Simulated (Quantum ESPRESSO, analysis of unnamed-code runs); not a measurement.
## Migration in BaLiF3 (Pm-3m): V_Li hop (4.0 Å), charge −1 (Quantum ESPRESSO)

Aim: the barrier of one jump in BaLiF3 (Pm-3m) at charge −1: V_Li hop (4.0 Å). The model is a cell of 40 host atoms with 1 Li taken out; Li is the atom that moves.

Main program and level: Quantum ESPRESSO 7.5; Quantum ESPRESSO plane-wave DFT, PBEsol, GBRV 1.5 PBEsol potentials; nudged elastic band between two relaxed defect structures at fixed charge in a uniform background.

## (1) Starting point

The cell holds 39 atoms: 8 Ba, 7 Li and 24 F. Cell: a = 7.929 Å, b = 7.929 Å, c = 7.929 Å, α = 90.0°, β = 90.0°, γ = 90.0°. It derives from BaLiF3 (space group Pm-3m). Nearest the centre at fractional (0.000, 0.250, 0.250): F3 at 0.03 Å, Li2 at 2.00 Å, F28 at 2.77 Å, F23 at 2.77 Å, Ba11 at 2.78 Å, F24 at 2.78 Å, F4 at 2.78 Å, F9 at 2.79 Å. The cell carries charge −1.

The cell's shortest repeat is 7.9 Å.

## (2) Relaxation of the start point, charge −1

The ends come first: from an unrelaxed start the top is counted from too high an energy, and the barrier comes out too low. Small random displacements break the symmetry of the ideal sites, so that the defect can distort if it gains by it. The charge of −1 is set by the electron count, and a uniform background keeps the cell neutral.

Contents of pw.in:

```
&CONTROL
  calculation = 'relax'
  prefix = 'pwscf'
  outdir = './tmp'
  pseudo_dir = './pseudo'
  tprnfor = .true.
  disk_io = 'low'
  nstep = 70
  forc_conv_thr = 0.00078
  etot_conv_thr = 0.0001
/
&SYSTEM
  ibrav = 0
  nat = 39
  ntyp = 3
  ecutwfc = 40
  ecutrho = 324
  nbnd = 139
  occupations = 'fixed'
  tot_charge = -1
  nosym = .true.
/
&ELECTRONS
  conv_thr = 4d-08
  electron_maxstep = 100
  mixing_beta = 0.5
/
&IONS
  ion_dynamics = 'bfgs'
/
ATOMIC_SPECIES
Ba   137.3270 ba_pbesol_v1.uspp.F.UPF
Li     6.9400 li_pbesol_v1.4.uspp.F.UPF
F     18.9984 f_pbesol_v1.4.uspp.F.UPF
CELL_PARAMETERS angstrom
   7.9292098665    0.0000000000    0.0000000000
   0.0000000000    7.9292098665    0.0000000000
   0.0000000000    0.0000000000    7.9292098665
ATOMIC_POSITIONS crystal
Ba    -0.0025742526    0.0006424707   -0.0026972522
Li     0.2522256680    0.2530177158    0.2505044876
F     -0.0029920215    0.2511426415    0.2479858272
F      0.2468352062    0.2480111334    0.0005858362
F      0.2526028459    0.0012743328    0.2475677206
Ba    -0.0031986620   -0.0017573315    0.4990024721
Li     0.2518053715    0.2495149014    0.7467106190
F      0.0027405705    0.2525933505    0.7502802159
F      0.2464524964    0.2487411727    0.5003811644
F      0.2508029862   -0.0027896869    0.7475735676
Ba     0.0021043164    0.4976439922    0.0020822569
Li     0.2477287429    0.7528127087    0.2511156951
F      0.0011971110    0.7503021456    0.2535763596
F      0.2512695919    0.7499479945   -0.0035637265
F      0.2524826846    0.5018543936    0.2478292361
Ba    -0.0036305205    0.5003943459    0.5009892051
Li     0.2493893914    0.7534782843    0.7513577223
F     -0.0020988380    0.7487641630    0.7528952203
F      0.2516486081    0.7526135013    0.4978167875
F      0.2497084376    0.4990736125    0.7463432922
Ba     0.4963704048   -0.0008938374   -0.0005846429
F      0.4970114325    0.2497259648    0.2476960722
F      0.7524041530    0.2488889083    0.0027018952
F      0.7507191832    0.0035340034    0.2488561864
Ba     0.5014575470    0.0034911567    0.4999542150
Li     0.7492965893    0.2523583001    0.7528737342
F      0.5018354525    0.2531164772    0.7488894155
F      0.7519607886    0.2496802134    0.4967800995
F      0.7480632175   -0.0026824802    0.7481648193
Ba     0.4992680223    0.5023165484    0.0029004356
Li     0.7504225904    0.7527442080    0.2474298922
F      0.5033334788    0.7482249163    0.2502274003
F      0.7475643511    0.7504671622    0.0028572869
F      0.7490308204    0.5016239151    0.2532769353
Ba     0.5028924337    0.5019192463    0.5015050034
Li     0.7513329538    0.7517485949    0.7469209800
F      0.4965856421    0.7488589997    0.7488359585
F      0.7531540507    0.7506248856    0.5019940403
F      0.7465520907    0.4985377100    0.7505369764
K_POINTS gamma
```

On the command line:

```sh
> OMP_NUM_THREADS=1 mpirun -n 8 pw.x -in pw.in > pw.out
```

Output:

```text
[shortened: banners, details of potentials and solvers, and blank lines are left out]
     gamma-point specific algorithms are used
     bravais-lattice index     =            0
     lattice parameter (alat)  =      14.9840  a.u.
     unit-cell volume          =    3364.2351 (a.u.)^3
     number of atoms/cell      =           39
     number of atomic types    =            3
     number of electrons       =       270.00
     number of Kohn-Sham states=          139
     kinetic-energy cutoff     =      40.0000  Ry
     charge density cutoff     =     324.0000  Ry
     scf convergence threshold =      4.0E-08
     mixing beta               =       0.5000
     number of iterations used =            8  plain     mixing
     energy convergence thresh.=      1.0E-04
     force convergence thresh. =      7.8E-04
     Exchange-correlation= SLA  PW   PSX  PSC
                           (   1   4  10   8   0   0   0)
     nstep                     =           70
     crystal axes: (cart. coord. in units of alat)
               a(1) = (   1.000000   0.000000   0.000000 )
               a(2) = (   0.000000   1.000000   0.000000 )
               a(3) = (   0.000000   0.000000   1.000000 )
     PseudoPot. # 1 for Ba read from file:
     ba_pbesol_v1.uspp.F.UPF
     Pseudo is Ultrasoft + core correction, Zval = 10.0
[...]
PseudoPot. # 2 for Li read from file:
     li_pbesol_v1.4.uspp.F.UPF
     Pseudo is Ultrasoft, Zval =  3.0
     PseudoPot. # 3 for F  read from file:
     f_pbesol_v1.4.uspp.F.UPF
     Pseudo is Ultrasoft, Zval =  7.0
     atomic species   valence    mass     pseudopotential
     Ba               10.00   137.32700     Ba( 1.00)
     Li                3.00     6.94000     Li( 1.00)
     F                 7.00    18.99840     F ( 1.00)
     No symmetry found
     site n.     atom                  positions (alat units)
         1        Ba     tau(   1) = (  -0.0025743   0.0006425  -0.0026973  )
         2        Li     tau(   2) = (   0.2522257   0.2530177   0.2505045  )
         3        F      tau(   3) = (  -0.0029920   0.2511426   0.2479858  )
         4        F      tau(   4) = (   0.2468352   0.2480111   0.0005858  )
         5        F      tau(   5) = (   0.2526028   0.0012743   0.2475677  )
         6        Ba     tau(   6) = (  -0.0031987  -0.0017573   0.4990025  )
         7        Li     tau(   7) = (   0.2518054   0.2495149   0.7467106  )
         8        F      tau(   8) = (   0.0027406   0.2525934   0.7502802  )
[...]
number of k points=     1
                       cart. coord. in units 2pi/alat
        k(    1) = (   0.0000000   0.0000000   0.0000000), wk =   2.0000000
     Dense  grid:   165547 G-vectors     FFT dimensions: (  90,  90,  90)
     Smooth grid:    57561 G-vectors     FFT dimensions: (  64,  64,  64)
     starting charge     265.7338, renormalised to     270.0000
     Self-consistent Calculation
     iteration #  1     ecut=    40.00 Ry     beta= 0.50
     total energy              =   -1831.40527168 Ry
     estimated scf accuracy    <       1.57920761 Ry
     iteration #  2     ecut=    40.00 Ry     beta= 0.50
     total energy              =   -1831.83294280 Ry
     estimated scf accuracy    <       0.30154310 Ry
     iteration #  3     ecut=    40.00 Ry     beta= 0.50
     total energy              =   -1831.86659735 Ry
     estimated scf accuracy    <       0.02562003 Ry
[...]
estimated scf accuracy    <       0.00000158 Ry
     iteration #  8     ecut=    40.00 Ry     beta= 0.50
     total energy              =   -1831.87085947 Ry
     estimated scf accuracy    <       0.00000118 Ry
     iteration #  9     ecut=    40.00 Ry     beta= 0.50
     total energy              =   -1831.87085948 Ry
     estimated scf accuracy    <       0.00000021 Ry
     iteration # 10     ecut=    40.00 Ry     beta= 0.50
     End of self-consistent calculation
          k = 0.0000 0.0000 0.0000 (  7182 PWs)   bands (ev):
   -35.5956 -35.5829 -35.5482 -35.5318 -35.1805 -35.0770 -35.0274 -18.6514
   -18.4827 -18.4750 -18.4708 -18.3594 -18.3524 -18.3445 -18.2793 -15.0685
   -15.0312 -15.0119 -14.9007 -14.8777 -14.8470 -14.8186 -14.8093 -14.7920
   -14.7483 -14.6952 -14.6795 -14.6741 -14.6528 -14.6443 -14.5392 -14.5133
   -14.4415 -13.6414 -13.4714 -13.4613 -13.4500 -13.3102 -13.2654  -4.2706
    -4.2695  -4.2687  -3.9301  -3.9234  -3.9158  -3.8723  -3.8691  -3.8663
    -3.6129  -3.6075  -3.6056  -3.5921  -3.5827  -3.4950  -3.4333  -3.4305
    -3.4272  -3.3720  -3.3694  -3.3640  -3.2471  -3.2443  -3.1572   2.0419
[...]
highest occupied, lowest unoccupied level (ev):     5.7490   11.3972
!    total energy              =   -1831.87085954 Ry
     estimated scf accuracy    <       0.00000002 Ry
     The total energy is the sum of the following terms:
     one-electron contribution =    -513.35508678 Ry
     hartree contribution      =     420.96837083 Ry
     xc contribution           =    -468.53469810 Ry
     ewald contribution        =   -1270.94944549 Ry
     convergence has been achieved in  10 iterations
     Forces acting on atoms (cartesian axes, Ry/au):
     atom    1 type  1   force =    -0.02061181    0.02402595    0.02739012
     atom    2 type  2   force =    -0.00431800   -0.00361351   -0.00002975
     atom    3 type  3   force =     0.03962345    0.00121019    0.00139438
     atom    4 type  3   force =     0.00322369    0.00155621   -0.01049530
     atom    5 type  3   force =    -0.00298147   -0.00920856    0.00053957
     atom    6 type  1   force =    -0.01545778    0.02816217   -0.02471189
     atom    7 type  2   force =    -0.00249003    0.00212561    0.00180138
     atom    8 type  3   force =    -0.00077400   -0.00376445    0.00049791
[...]
Total force =     0.147280     Total SCF correction =     0.000176
     BFGS Geometry Optimization
     Energy error            =      2.2E-02 Ry
     Gradient error          =      4.0E-02 Ry/Bohr
     number of scf cycles    =   1
     number of bfgs steps    =   0
     energy             new  =   -1831.8708595371 Ry
     new trust radius        =       0.0421425311 bohr
     new conv_thr            =       0.0000000400 Ry
ATOMIC_POSITIONS (crystal)
Ba              -0.0039498373        0.0022459073       -0.0008692989
Li               0.2519374944        0.2527765583        0.2505025020
F               -0.0003476437        0.2512234071        0.2480788850
F                0.2470503478        0.2481149913       -0.0001145958
F                0.2524038694        0.0006597745        0.2476037301
Ba              -0.0042302788        0.0001221466        0.4973532572
Li               0.2516391923        0.2496567598        0.7468308386
F                0.0026889153        0.2523421200        0.7503134453
[...]
Self-consistent Calculation
[...]
iteration #  3     ecut=    40.00 Ry     beta= 0.50
     total energy              =   -1831.92122665 Ry
     estimated scf accuracy    <       0.00000028 Ry
     iteration #  4     ecut=    40.00 Ry     beta= 0.50
     total energy              =   -1831.92122669 Ry
     estimated scf accuracy    <       0.00000003 Ry
     iteration #  5     ecut=    40.00 Ry     beta= 0.50
     total energy              =   -1831.92122670 Ry
     estimated scf accuracy    <          2.5E-09 Ry
     iteration #  6     ecut=    40.00 Ry     beta= 0.50
[...]
k = 0.0000 0.0000 0.0000 (  7182 PWs)   bands (ev):
   -35.2100 -35.2084 -35.2084 -35.1561 -35.0478 -35.0471 -35.0464 -18.6568
   -18.4836 -18.4833 -18.4831 -18.3609 -18.3607 -18.3604 -18.2917 -14.8794
   -14.8793 -14.7127 -14.6803 -14.6798 -14.6792 -14.5974 -14.5925 -14.5920
   -14.5919 -14.5347 -14.5344 -14.4255 -14.4238 -14.4227 -14.3541 -14.2187
   -14.2006 -14.1999 -14.1906 -14.1900 -14.1888 -14.0257 -14.0256  -4.2742
    -4.2741  -4.2738  -3.9311  -3.9308  -3.9304  -3.8728  -3.8720  -3.8718
    -3.6147  -3.6143  -3.6140  -3.5842  -3.5841  -3.5481  -3.4318  -3.4314
    -3.4310  -3.3776  -3.3774  -3.3773  -3.2395  -3.2395  -3.1830   2.2454
[...]
highest occupied, lowest unoccupied level (ev):     5.0436   11.4055
!    total energy              =   -1831.92122670 Ry
     estimated scf accuracy    <          2.1E-10 Ry
[...]
convergence has been achieved in   6 iterations
     Forces acting on atoms (cartesian axes, Ry/au):
     atom    1 type  1   force =    -0.00011528    0.00062314    0.00081009
     atom    2 type  2   force =     0.00012407   -0.00007006   -0.00000526
     atom    3 type  3   force =    -0.00033339   -0.00022240    0.00006538
     atom    4 type  3   force =     0.00032850    0.00050909    0.00027905
     atom    5 type  3   force =    -0.00020746   -0.00013595    0.00032952
     atom    6 type  1   force =    -0.00022752    0.00047799   -0.00027985
     atom    7 type  2   force =    -0.00017989    0.00012288    0.00027025
     atom    8 type  3   force =     0.00037041   -0.00013147   -0.00017190
[...]
Total force =     0.003739     Total SCF correction =     0.000041
[...]
number of scf cycles    =  11
     number of bfgs steps    =  10
     energy             old  =   -1831.9211481590 Ry
     energy             new  =   -1831.9212266979 Ry
     CASE: energy            _new < energy            _old
     new trust radius        =       0.0070076216 bohr
[...]
ATOMIC_POSITIONS (crystal)
Ba              -0.0053778173        0.0052320190        0.0042883446
Li               0.2498614332        0.2504911036        0.2494411278
F                0.0136694929        0.2508295848        0.2496811404
F                0.2496191425        0.2505525950       -0.0030683875
F                0.2497488405       -0.0015945345        0.2488569595
Ba              -0.0049713043        0.0055041435        0.4946334842
Li               0.2497047072        0.2503797150        0.7493439913
F                0.0019868218        0.2504397704        0.7498502503
[...]
Self-consistent Calculation
     iteration #  1     ecut=    40.00 Ry     beta= 0.50
     total energy              =   -1831.92126405 Ry
     estimated scf accuracy    <       0.00003702 Ry
     iteration #  2     ecut=    40.00 Ry     beta= 0.50
     total energy              =   -1831.92126770 Ry
     estimated scf accuracy    <       0.00000372 Ry
     iteration #  3     ecut=    40.00 Ry     beta= 0.50
     total energy              =   -1831.92126825 Ry
     estimated scf accuracy    <       0.00000055 Ry
     iteration #  4     ecut=    40.00 Ry     beta= 0.50
     total energy              =   -1831.92126834 Ry
     estimated scf accuracy    <       0.00000004 Ry
     iteration #  5     ecut=    40.00 Ry     beta= 0.50
     total energy              =   -1831.92126834 Ry
     estimated scf accuracy    <          5.2E-09 Ry
     iteration #  6     ecut=    40.00 Ry     beta= 0.50
     End of self-consistent calculation
          k = 0.0000 0.0000 0.0000 (  7182 PWs)   bands (ev):
   -35.2056 -35.2040 -35.2038 -35.1339 -35.0581 -35.0579 -35.0577 -18.6570
   -18.4838 -18.4836 -18.4834 -18.3611 -18.3610 -18.3608 -18.2920 -14.8804
   -14.8803 -14.7127 -14.6819 -14.6817 -14.6813 -14.5947 -14.5940 -14.5938
   -14.5931 -14.5355 -14.5354 -14.4178 -14.4170 -14.4162 -14.3559 -14.2217
   -14.1942 -14.1936 -14.1931 -14.1929 -14.1920 -14.0295 -14.0290  -4.2745
    -4.2743  -4.2741  -3.9314  -3.9313  -3.9312  -3.8728  -3.8723  -3.8721
    -3.6147  -3.6144  -3.6142  -3.5848  -3.5848  -3.5477  -3.4321  -3.4317
    -3.4314  -3.3776  -3.3775  -3.3775  -3.2400  -3.2399  -3.1827   2.2459
[...]
highest occupied, lowest unoccupied level (ev):     5.0400   11.4054
!    total energy              =   -1831.92126834 Ry
     estimated scf accuracy    <          2.7E-10 Ry
     The total energy is the sum of the following terms:
     one-electron contribution =    -520.83230829 Ry
     hartree contribution      =     424.74417901 Ry
     xc contribution           =    -468.63578032 Ry
     ewald contribution        =   -1267.19735874 Ry
     convergence has been achieved in   6 iterations
     Forces acting on atoms (cartesian axes, Ry/au):
     atom    1 type  1   force =    -0.00016176    0.00045776    0.00056969
     atom    2 type  2   force =    -0.00012204    0.00009172    0.00018809
     atom    3 type  3   force =     0.00008968   -0.00014118   -0.00003297
     atom    4 type  3   force =     0.00014188    0.00024257    0.00071628
     atom    5 type  3   force =     0.00005437    0.00024053    0.00022268
     atom    6 type  1   force =    -0.00015404    0.00027895   -0.00022566
     atom    7 type  2   force =     0.00001571    0.00012479    0.00005896
     atom    8 type  3   force =    -0.00017771   -0.00007430   -0.00007792
[...]
Total force =     0.002609     Total SCF correction =     0.000047
     Energy error            =      4.2E-05 Ry
     Gradient error          =      7.2E-04 Ry/Bohr
     bfgs converged in  12 scf cycles and  11 bfgs steps
     (criteria: energy <  1.0E-04 Ry, force <  7.8E-04 Ry/Bohr)
     End of BFGS Geometry Optimization
     Final energy             =   -1831.9212683410 Ry
Begin final coordinates
ATOMIC_POSITIONS (crystal)
Ba              -0.0053778173        0.0052320190        0.0042883446
Li               0.2498614332        0.2504911036        0.2494411278
F                0.0136694929        0.2508295848        0.2496811404
F                0.2496191425        0.2505525950       -0.0030683875
F                0.2497488405       -0.0015945345        0.2488569595
Ba              -0.0049713043        0.0055041435        0.4946334842
Li               0.2497047072        0.2503797150        0.7493439913
F                0.0019868218        0.2504397704        0.7498502503
[...]
End final coordinates
   JOB DONE.
```

The job ended after 66 s (8 MPI ranks of Arm Neoverse V2, shared host; peak memory 1.7 GiB; 8.8 min of CPU time).

Step by step:

```csv
step,energy less that of the first step (eV)
0,0.0000
1,-0.2597
2,-0.4616
3,-0.6197
4,-0.6579
5,-0.6661
6,-0.6759
7,-0.6823
8,-0.6831
9,-0.6842
10,-0.6853
11,-0.6858
```

The atoms that moved most (Å):

```csv
atom,dx,dy,dz,length
F28,-0.014,0.008,0.135,0.136
F3,0.132,-0.002,0.013,0.133
F23,-0.020,0.011,-0.131,0.133
F24,-0.005,-0.132,0.006,0.132
F34,0.008,0.102,-0.023,0.105
F22,-0.086,0.009,0.014,0.088
Ba21,0.062,0.049,0.037,0.087
Ba30,0.044,-0.055,0.018,0.073
```

The relaxed structure:

```
CELL_PARAMETERS angstrom
7.92921 0.00000 0.00000
0.00000 7.92921 0.00000
0.00000 0.00000 7.92921
ATOMIC_POSITIONS crystal
Ba 0.99462 0.00523 0.00429
Li 0.24986 0.25049 0.24944
F 0.01367 0.25083 0.24968
F 0.24962 0.25055 0.99693
F 0.24975 0.99841 0.24886
Ba 0.99503 0.00550 0.49463
Li 0.24970 0.25038 0.74934
F 0.00199 0.25044 0.74985
F 0.24972 0.25006 0.50158
F 0.24995 0.00080 0.74926
Ba 0.99505 0.49565 0.00497
Li 0.25006 0.75078 0.24983
F 0.00225 0.75068 0.24959
F 0.25062 0.75008 0.00005
F 0.25006 0.50296 0.24992
Ba 0.99494 0.49567 0.49529
Li 0.24978 0.75037 0.74945
F 0.99952 0.75009 0.75095
F 0.24961 0.75121 0.49937
F 0.24972 0.50000 0.74853
Ba 0.50414 0.00533 0.00413
F 0.48611 0.25081 0.24952
F 0.74982 0.25031 0.98623
F 0.75005 0.98691 0.24957
Ba 0.50503 0.00601 0.49444
Li 0.74966 0.25047 0.74990
F 0.49738 0.25066 0.74967
F 0.75014 0.25069 0.51382
F 0.74949 0.99813 0.74991
Ba 0.50487 0.49539 0.00517
Li 0.75006 0.75064 0.25006
F 0.49768 0.75103 0.25050
F 0.74919 0.75026 0.99773
F 0.74999 0.51446 0.25039
Ba 0.50451 0.49635 0.49536
Li 0.74961 0.75037 0.75018
F 0.50026 0.75001 0.74914
F 0.75065 0.75084 0.50237
F 0.74958 0.50271 0.75024
```

Neighbours of Li2 at the end:

```csv
atom,distance (Å)
F3,1.873
F22,1.873
F5,1.999
F9,1.999
F15,2.002
F4,2.002
Ba30,3.408
Ba11,3.409
Ba25,3.410
Ba21,3.410
Ba6,3.411
Ba1,3.414
Ba16,3.415
Ba35,3.418
```

Numbers from this step:

```yaml
highest_filled_level: 5.040 eV
lowest_empty_level: 11.41 eV
r_m_s_move_of_the_farther_half_of_the_atoms: 0.03318 Å
largest_move_from_the_ideal_geometry_of_this_structure_a_common_shift_of_the_far_atoms_taken_out: 0.1116 Å
```

The relaxation gained 0.686 eV and ended with a largest force component of 0.018 eV/Å.

(Continued in part 2 of 4.)

[Logs are printed without paths, hosts, clocks, repeated set-up lines and the standing remarks that a program may print on its own settings, such as how far it seeks lower states.]

[Hosts, paths, dates, database ids (printed as entryN), source tags and the programs' standing remarks are cut or masked in the printed files.]
